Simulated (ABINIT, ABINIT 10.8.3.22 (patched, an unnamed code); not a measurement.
**Ca2Si (Fm-3m): changed settings of a GW run in ABINIT**

A base run on Ca2Si (Fm-3m), then changed inputs.

Calculated with ABINIT 10.8.3.22 (patched build); LDA and many-body steps on it, plane waves.

### 1. Starting point

Symmetry: Fm-3m, No. 225, cubic system. Conventional cell: a = 7.170 Å, b = 7.170 Å, c = 7.170 Å, α = 90.00°, β = 90.00°, γ = 90.00°. Ca has 4 Si at 3.10 Å nearest. Nearest to Si lie 8 Ca at 3.10 Å. Farther neighbours are not listed.

The cell and positions are those that the Materials Project relaxed with its own functionals (PBE, PBE+U or r2SCAN), kept fixed.

### 2. Screening, 2×2×2 mesh, 73 bands, screening to 114.3 eV

This step: ABINIT 10.8.3.22 (patched build); RPA screening on LDA, plane waves, norm-conserving pseudopotentials.

The RPA dielectric matrix is built and inverted for each q.

The input, run.abi:

```
acell 3*1.0 Angstrom
rprim 
  -0.000000000000 3.585232820000 3.585232820000
  3.585232820000 -0.000000000000 3.585232820000
  3.585232820000 3.585232820000 -0.000000000000
ntypat 2
znucl 20 14
natom 3
typat 1 1 2
xred 
  0.750000000000 0.750000000000 0.750000000000
  0.250000000000 0.250000000000 0.250000000000
  0.000000000000 0.000000000000 0.000000000000
pp_dirpath "pseudos"
pseudos "Ca.upf, Si.upf"
ecut 30
ngkpt 2 2 2
nshiftk 1
shiftk 0 0 0
kptopt 1
chksymbreak 0
istwfk *1
occopt 1
irdwfk 1
optdriver 3
nband 73
ecuteps 4.2
inclvkb 2
awtr 1
symchi 1
indata_prefix "in"
outdata_prefix "out"
tmpdata_prefix "tmp"
```

Launch:

```console
> abinit run.abi > log
```

The log of the run:

```text
.Version 10.8.3.22 of ABINIT. v10.8.2 released Aug 2026.

 Symmetries : space group Fm -3 m (#225); Bravais cF (face-center cubic)
[... echo of the input left out ...]
== DATASET  1 ==================================================================
-   mpi_nproc: 1, omp_nthreads: -1 (-1 if OMP is not activated)

--- !DatasetInfo
iteration_state: {dtset: 1, }
dimensions: {natom: 3, nkpt: 3, mband: 73, nsppol: 1, nspinor: 1, nspden: 1, mpw: 4910, }
cutoff_energies: {ecut:  30.0, pawecutdg:  -1.0, }
electrons: {nelect:   2.40000000E+01, charge:   0.00000000E+00, occopt:   1.00000000E+00, tsmear:   1.00000000E-02, }

 SCREENING: Calculation of the susceptibility and dielectric matrices

 Based on a program developped by R.W. Godby, V. Olevano, G. Onida, and L. Reining.
 Incorporated in ABINIT by V. Olevano, G.-M. Rignanese, and M. Torrent.
.Using double precision arithmetic ; gwpc =  8

[... cell and pseudopotentials left out ...]
--------------------------------------------------------------------------------

 ==== K-mesh for the wavefunctions ====
 Number of points in the irreducible wedge :     3
[... list of points left out ...]
 Together with 48 symmetry operations and time-reversal symmetry
 yields     8 points in the full Brillouin Zone.

 ==== Q-mesh for the screening function ====
 Number of points in the irreducible wedge :     3
[... list of points left out ...]
 Together with 48 symmetry operations and time-reversal symmetry
 yields     8 points in the full Brillouin Zone.

 setmesh: FFT mesh size selected  =    32x   32x   32
          total number of points  =        32768

 vcoul_init : cutoff-mode = AUXILIARY_FUNCTION
 q-points for optical limit:   1
     1)      0.000010    0.000020    0.000030

- screening: taking advantage of time-reversal symmetry
- Maximum band index for partially occupied states nbvw = 12
- Remaining bands to be divided among processors   nbcw = 61
- Number of bands treated by each node ~61

 Number of electrons calculated from density =   24.0000; Expected =   24.0000
 average of density, n =  0.038586
 r_s =    1.8358
 omega_plasma =   18.9484 [eV]

 calculating chi0 at frequencies [eV] :
  1    0.000000E+00    0.000000E+00
  2    0.000000E+00    1.894837E+01

--------------------------------------------------------------------------------
  q-point number  1        q = ( 0.000000, 0.000000, 0.000000) [r.l.u.]
--------------------------------------------------------------------------------
[... chi0 elements left out ...]
 For q-point:  0.000010 0.000020 0.000030
  dielectric constant =  68.2898
  dielectric constant without local fields =  90.4104

  Average fulfillment of the sum rule on Im[epsilon] for q-point    1 :     58.82  [%]
[... wings left out ...]
  q-point number  2        q = ( 0.500000, 0.000000, 0.000000) [r.l.u.]
--------------------------------------------------------------------------------
[... chi0 elements left out ...]
  Average fulfillment of the sum rule on Im[epsilon] for q-point    2 :     65.09  [%]

 [... 1 further q-points ...]
```

The job ended after 11 s (1 MPI rank of Arm Neoverse V1, shared host; peak memory 0.21 GiB).

Numbers from this step:

| Property | Result |
| --- | --- |
| ε∞ with local fields, on this mesh, along the program's q direction | 68.29 |
| the same without local fields | 90.41 |
| plasma frequency | 18.95 eV |
| plane waves in the screening matrix | 259 |

Local fields lower ε∞ by 24 %. On a Γ-centred mesh this coarse the value itself is usually too large, while a short band sum pulls it down.

### 3. Base

The self-energy is evaluated for the states that the input lists, and the levels follow from it, in one-shot runs by the linearised quasiparticle equation.

This step: G0W0 on LDA, plane waves, norm-conserving pseudopotentials.

Edit run.abi of step 2 so:

```diff
@@ -24,8 +24,17 @@
 irdwfk 1
-optdriver 3
+optdriver 4
 nband 73
+gwcalctyp 0
+ecutsigx 30
+symsigma 1
+nkptgw 2
+kptgw 
+  0.5000000000 0.5000000000 0.0000000000
+  0.0000000000 0.0000000000 0.0000000000
+bdgw 
+  11 14
+  10 15
 ecuteps 4.2
-inclvkb 2
-awtr 1
-symchi 1
+irdscr 1
+ppmodel 1
 indata_prefix "in"
```

Launch:

```console
> abinit run.abi > log
```

The log of the run:

```text
.Version 10.8.3.22 of ABINIT. v10.8.2 released Aug 2026.

 Symmetries : space group Fm -3 m (#225); Bravais cF (face-center cubic)
[... echo of the input left out ...]
== DATASET  1 ==================================================================
-   mpi_nproc: 1, omp_nthreads: -1 (-1 if OMP is not activated)

--- !DatasetInfo
iteration_state: {dtset: 1, }
dimensions: {natom: 3, nkpt: 3, mband: 73, nsppol: 1, nspinor: 1, nspden: 1, mpw: 4910, }
cutoff_energies: {ecut:  30.0, pawecutdg:  -1.0, }
electrons: {nelect:   2.40000000E+01, charge:   0.00000000E+00, occopt:   1.00000000E+00, tsmear:   1.00000000E-02, }

 SIGMA: Calculation of the GW corrections

 Based on a program developped by R.W. Godby, V. Olevano, G. Onida, and L. Reining.
 Incorporated in ABINIT by V. Olevano, G.-M. Rignanese, and M. Torrent.
.Using double precision arithmetic ; gwpc =  8

[... cell and pseudopotentials left out ...]
--------------------------------------------------------------------------------

 ==== K-mesh for the wavefunctions ====
 Number of points in the irreducible wedge :     3
[... list of points left out ...]
 Together with 48 symmetry operations and time-reversal symmetry
 yields     8 points in the full Brillouin Zone.

 ==== Q-mesh for screening function ====
 Number of points in the irreducible wedge :     3
[... list of points left out ...]
 Together with 48 symmetry operations and time-reversal symmetry
 yields     8 points in the full Brillouin Zone.

 vcoul_init : cutoff-mode = AUXILIARY_FUNCTION
 q-points for optical limit:   1
     1)      0.000010    0.000020    0.000030
 setmesh: FFT mesh size selected  =    48x   48x   48
          total number of points  =       110592

 Number of electrons calculated from density =   24.0000; Expected =   24.0000
 average of density, n =  0.038586
 r_s =    1.8358
 omega_plasma =   18.9484 [eV]

 === KS Band Gaps ===
  >>>> For spin  1
   Minimum direct gap =   0.5088 [eV], located at k-point      :   0.5000  0.5000  0.0000
   Fundamental gap    =   0.5088 [eV], Top of valence bands at :   0.5000  0.5000  0.0000
                                       Bottom of conduction at :   0.5000  0.5000  0.0000
 SIGMA fundamental parameters:
 PLASMON POLE MODEL  1
 number of plane-waves for SigmaX                 4909
 number of plane-waves for SigmaC and W            259
 number of plane-waves for wavefunctions          4909
 number of bands                                    73
 number of independent spin polarizations            1
 number of spinorial components                      1
 number of k-points in IBZ                           3
 number of q-points in IBZ                           3
 number of symmetry operations                      48
 number of k-points in BZ                            8
 number of q-points in BZ                            8
 number of frequencies for dSigma/dE                 9
 frequency step for dSigma/dE [eV]                0.25
 number of omega for Sigma on real axis              0
 max omega for Sigma on real axis  [eV]           0.00
 zcut for avoiding poles [eV]                     0.10

 EPSILON^-1 parameters (SCR file):
 dimension of the eps^-1 matrix on file            259
 dimension of the eps^-1 matrix used               259
 number of plane-waves for wavefunctions          4909
 number of bands                                    73
 number of q-points in IBZ                           3
 number of frequencies                               2
 number of real frequencies                          1
 number of imag frequencies                          1

 matrix elements of self-energy operator (all in [eV])

 Perturbative Calculation

--- !SelfEnergy_ee
iteration_state: {dtset: 1, }
kpoint     : [   0.500,    0.500,    0.000, ]
spin       : 1
KS_gap     :    0.509
QP_gap     :    1.096
Delta_QP_KS:    0.588
data: !SigmaeeData |
     Band     E0 <VxcDFT>   SigX SigC(E0)      Z dSigC/dE  Sig(E)    E-E0       E
       11   3.544  -9.945 -11.419   1.408   0.750  -0.333  -9.995  -0.050   3.494
       12   3.544  -9.945 -11.419   1.408   0.750  -0.333  -9.995  -0.050   3.494
       13   4.053  -8.148  -3.922  -3.531   0.774  -0.293  -7.610   0.537   4.591
       14   5.109 -10.552  -5.178  -3.981   0.763  -0.311  -9.489   1.063   6.172

--- !SelfEnergy_ee
iteration_state: {dtset: 1, }
kpoint     : [   0.000,    0.000,    0.000, ]
spin       : 1
KS_gap     :    2.037
QP_gap     :    2.148
Delta_QP_KS:    0.112
data: !SigmaeeData |
     Band     E0 <VxcDFT>   SigX SigC(E0)      Z dSigC/dE  Sig(E)    E-E0       E
       10   3.150 -10.302 -11.207   1.220   0.749  -0.335 -10.066   0.235   3.386
       11   3.150 -10.302 -11.207   1.220   0.749  -0.335 -10.066   0.235   3.386
       12   3.150 -10.302 -11.207   1.220   0.749  -0.335 -10.066   0.235   3.386
       13   5.187  -8.012  -3.754  -3.806   0.769  -0.301  -7.665   0.347   5.534
       14   5.307 -11.657  -5.687  -4.182   0.758  -0.319 -10.302   1.355   6.662
       15   5.307 -11.657  -5.687  -4.182   0.758  -0.319 -10.302   1.355   6.662

== END DATASET(S) ==============================================================
================================================================================

 -outvars: echo values of variables after computation  --------
           etotal      0.0000000000E+00
            nband          73
             nkpt           3
          spgroup         225
 [... the other variables as echoed above ...]

 Calculation completed.
```

Wall time 11 s (1 MPI rank); peak memory 0.23 GiB.

This step gave:

* G0W0 gap on the points computed: 1.097 eV
* starting gap on the mesh: 0.5089 eV
* k of the valence top: 0.5, 0.5, 0
* k of the conduction bottom: 0.5, 0.5, 0
* Z at the valence top: 0.75
* Z at the conduction bottom: 0.774
* least direct G0W0 gap on the computed points: 1.097 eV

The gap on the mesh goes from 0.51 eV to 1.10 eV, a correction of +0.59 eV.

### 4. Scissors in G

Edit run.abi of step 3 so:

```diff
@@ -39,2 +39,3 @@
 ppmodel 1
+mbpt_sciss 0.5 eV
 indata_prefix "in"
```

Launch:

```console
> abinit run.abi > log
```

The log of the run:

```text
.Version 10.8.3.22 of ABINIT. v10.8.2 released Aug 2026.

 Symmetries : space group Fm -3 m (#225); Bravais cF (face-center cubic)
[... echo of the input left out ...]
== DATASET  1 ==================================================================
-   mpi_nproc: 1, omp_nthreads: -1 (-1 if OMP is not activated)

--- !DatasetInfo
iteration_state: {dtset: 1, }
dimensions: {natom: 3, nkpt: 3, mband: 73, nsppol: 1, nspinor: 1, nspden: 1, mpw: 4910, }
cutoff_energies: {ecut:  30.0, pawecutdg:  -1.0, }
electrons: {nelect:   2.40000000E+01, charge:   0.00000000E+00, occopt:   1.00000000E+00, tsmear:   1.00000000E-02, }

 SIGMA: Calculation of the GW corrections

 Based on a program developped by R.W. Godby, V. Olevano, G. Onida, and L. Reining.
 Incorporated in ABINIT by V. Olevano, G.-M. Rignanese, and M. Torrent.
.Using double precision arithmetic ; gwpc =  8

[... cell and pseudopotentials left out ...]
--------------------------------------------------------------------------------

 ==== K-mesh for the wavefunctions ====
 Number of points in the irreducible wedge :     3
[... list of points left out ...]
 Together with 48 symmetry operations and time-reversal symmetry
 yields     8 points in the full Brillouin Zone.

 ==== Q-mesh for screening function ====
 Number of points in the irreducible wedge :     3
[... list of points left out ...]
 Together with 48 symmetry operations and time-reversal symmetry
 yields     8 points in the full Brillouin Zone.

 vcoul_init : cutoff-mode = AUXILIARY_FUNCTION
 q-points for optical limit:   1
     1)      0.000010    0.000020    0.000030
 setmesh: FFT mesh size selected  =    48x   48x   48
          total number of points  =       110592

 Number of electrons calculated from density =   24.0000; Expected =   24.0000
[...]
max omega for Sigma on real axis  [eV]           0.00
 zcut for avoiding poles [eV]                     0.10
 scissor energy [eV]                              0.50

 EPSILON^-1 parameters (SCR file):
 dimension of the eps^-1 matrix on file            259
 dimension of the eps^-1 matrix used               259
 number of plane-waves for wavefunctions          4909
 number of bands                                    73
 number of q-points in IBZ                           3
 number of frequencies                               2
 number of real frequencies                          1
 number of imag frequencies                          1

 matrix elements of self-energy operator (all in [eV])

 Perturbative Calculation

--- !SelfEnergy_ee
iteration_state: {dtset: 1, }
kpoint     : [   0.500,    0.500,    0.000, ]
spin       : 1
KS_gap     :    0.509
QP_gap     :    1.160
Delta_QP_KS:    0.652
data: !SigmaeeData |
     Band     E0 <VxcDFT>   SigX SigC(E0)      Z dSigC/dE  Sig(E)    E-E0       E
       11   3.544  -9.945 -11.419   1.453   0.753  -0.329  -9.961  -0.016   3.528
       12   3.544  -9.945 -11.419   1.453   0.753  -0.329  -9.961  -0.016   3.528
       13   4.053  -8.148  -3.922  -3.551   0.775  -0.290  -7.512   0.636   4.689
[...]
--- !SelfEnergy_ee
iteration_state: {dtset: 1, }
kpoint     : [   0.000,    0.000,    0.000, ]
spin       : 1
KS_gap     :    2.037
QP_gap     :    2.213
Delta_QP_KS:    0.176
data: !SigmaeeData |
     Band     E0 <VxcDFT>   SigX SigC(E0)      Z dSigC/dE  Sig(E)    E-E0       E
[...]
14   5.307 -11.657  -5.687  -4.197   0.759  -0.318 -10.191   1.466   6.773
       15   5.307 -11.657  -5.687  -4.197   0.759  -0.318 -10.191   1.466   6.773

== END DATASET(S) ==============================================================
================================================================================

 -outvars: echo values of variables after computation  --------
           etotal      0.0000000000E+00
            nband          73
             nkpt           3
          spgroup         225
 [... the other variables as echoed above ...]

 Calculation completed.
```

It took 11 s on 1 MPI rank; peak memory 0.23 GiB.

Numbers from this step:

```yaml
g0w0_gap_on_the_points_computed: 1.161 eV
starting_gap_on_the_mesh: 0.5089 eV
k_of_the_valence_top: 0.5, 0.5, 0
k_of_the_conduction_bottom: 0.5, 0.5, 0
z_at_the_valence_top: 0.753
z_at_the_conduction_bottom: 0.775
least_direct_g0w0_gap_on_the_computed_points: 1.161 eV
```

### 5. Exchange cutoff of one hartree

Edit run.abi of step 4 so:

```diff
@@ -27,3 +27,3 @@
 gwcalctyp 0
-ecutsigx 30
+ecutsigx 1
 symsigma 1
@@ -39,3 +39,2 @@
 ppmodel 1
-mbpt_sciss 0.5 eV
 indata_prefix "in"
```

Launch:

```console
> abinit run.abi > log
```

The log of the run:

```text
.Version 10.8.3.22 of ABINIT. v10.8.2 released Aug 2026.

 Symmetries : space group Fm -3 m (#225); Bravais cF (face-center cubic)
[... echo of the input left out ...]
== DATASET  1 ==================================================================
-   mpi_nproc: 1, omp_nthreads: -1 (-1 if OMP is not activated)

--- !DatasetInfo
iteration_state: {dtset: 1, }
dimensions: {natom: 3, nkpt: 3, mband: 73, nsppol: 1, nspinor: 1, nspden: 1, mpw: 4910, }
cutoff_energies: {ecut:  30.0, pawecutdg:  -1.0, }
electrons: {nelect:   2.40000000E+01, charge:   0.00000000E+00, occopt:   1.00000000E+00, tsmear:   1.00000000E-02, }

 SIGMA: Calculation of the GW corrections

 Based on a program developped by R.W. Godby, V. Olevano, G. Onida, and L. Reining.
 Incorporated in ABINIT by V. Olevano, G.-M. Rignanese, and M. Torrent.
.Using double precision arithmetic ; gwpc =  8

[... cell and pseudopotentials left out ...]
--------------------------------------------------------------------------------

 ==== K-mesh for the wavefunctions ====
 Number of points in the irreducible wedge :     3
[... list of points left out ...]
 Together with 48 symmetry operations and time-reversal symmetry
 yields     8 points in the full Brillouin Zone.

 ==== Q-mesh for screening function ====
 Number of points in the irreducible wedge :     3
[... list of points left out ...]
 Together with 48 symmetry operations and time-reversal symmetry
 yields     8 points in the full Brillouin Zone.

 vcoul_init : cutoff-mode = AUXILIARY_FUNCTION
 q-points for optical limit:   1
     1)      0.000010    0.000020    0.000030
 setmesh: FFT mesh size selected  =    27x   27x   27
          total number of points  =        19683

 Number of electrons calculated from density =   24.0000; Expected =   24.0000
[...]
number of omega for Sigma on real axis              0
 max omega for Sigma on real axis  [eV]           0.00
 zcut for avoiding poles [eV]                     0.10

 EPSILON^-1 parameters (SCR file):
 dimension of the eps^-1 matrix on file            259
 dimension of the eps^-1 matrix used                27
 number of plane-waves for wavefunctions          4909
 number of bands                                    73
 number of q-points in IBZ                           3
 number of frequencies                               2
 number of real frequencies                          1
 number of imag frequencies                          1

 matrix elements of self-energy operator (all in [eV])

 Perturbative Calculation

--- !SelfEnergy_ee
iteration_state: {dtset: 1, }
kpoint     : [   0.500,    0.500,    0.000, ]
spin       : 1
KS_gap     :    0.509
QP_gap     :    0.830
Delta_QP_KS:    0.321
data: !SigmaeeData |
     Band     E0 <VxcDFT>   SigX SigC(E0)      Z dSigC/dE  Sig(E)    E-E0       E
       11   3.544  -9.945 -10.067   1.711   0.764  -0.309  -8.730   1.215   4.759
       12   3.544  -9.945 -10.067   1.711   0.764  -0.309  -8.730   1.215   4.759
       13   4.053  -8.148  -2.605  -3.567   0.777  -0.287  -6.613   1.535   5.588
[...]
--- !SelfEnergy_ee
iteration_state: {dtset: 1, }
kpoint     : [   0.000,    0.000,    0.000, ]
spin       : 1
KS_gap     :    2.037
QP_gap     :    1.608
Delta_QP_KS:   -0.428
data: !SigmaeeData |
     Band     E0 <VxcDFT>   SigX SigC(E0)      Z dSigC/dE  Sig(E)    E-E0       E
[...]
14   5.307 -11.657  -2.726  -4.135   0.767  -0.304  -7.979   3.678   8.985
       15   5.307 -11.657  -2.726  -4.135   0.767  -0.304  -7.979   3.678   8.985

== END DATASET(S) ==============================================================
================================================================================

 -outvars: echo values of variables after computation  --------
           etotal      0.0000000000E+00
            nband          73
             nkpt           3
          spgroup         225
 [... the other variables as echoed above ...]

 Calculation completed.
```

The job ended after 2.9 s (1 MPI rank; peak memory 0.17 GiB).

The run ended normally, though the input holds a fault or crude settings.

The fault put into this input: exchange cutoff of one hartree. It printed a gap of 0.81 eV, an artefact of the input.

### 6. The runs together

Times are wall times on 1 MPI rank of Arm Neoverse V1, shared host, good to a factor of about two. A run's time includes the screening step that it read.

```
          run   mesh  bands  screening cutoff (eV)  DFT gap (eV)  gap on the mesh (eV)  direct (eV)  ε∞ used  time
         base  2×2×2     73                  114.3         0.509                 1.097        1.097    68.29  22 s
scissors in G  2×2×2     73                  114.3         0.509                 1.161        1.161    68.29  23 s
```

### 7. Outcome

```
base          : 1.097 eV
scissors in G : 1.161 eV
known limits  : not at the basis limit; mesh may overstate the screening; coarse k mesh
```

What this shows: Scissors in G: +0.064 eV against base (keys changed: mbpt_sciss). Bands and cutoff are finite, so the gap is not at the basis limit. The miss can reach some tenths of an eV and take either sign; the mesh is an error of its own. In the G0W0 runs levels were corrected at 2 k points alone, so a gap called «on the mesh» is the least over those, and an edge elsewhere would be missed. The 2×2×2 mesh is coarse for this cell, which bears on the long-range parts of exchange and screening. For the LDA start: The RPA ε∞ on this mesh reaches over 25; with a narrow direct gap a coarse mesh can overstate it, and the correction is then too small.

[Paths, hosts, dates, memory and timing lines, banners, echoed tables and standing remarks are left out of the program output.]

[Logs are printed without paths, hosts, clocks, repeated set-up lines and the standing remarks that a program may print on its own settings, such as how far it seeks lower states.]

[Runs of the session that timed out or met a known fault of the program may be left out.]

[Hosts, paths, dates, database ids (printed as entryN), source tags and the programs' standing remarks are cut or masked in the printed files.]

[G0W0 gaps are taken among the corrected bands and points alone; a level outside them can change the order at an edge.]

[Where the unnamed code stands beside ABINIT at settings called matched, ABINIT's density can come from a denser mesh and the files from another edition; pairs whose starting gaps differed by over 0.03 eV were left out, so agreement reads better than it is.]
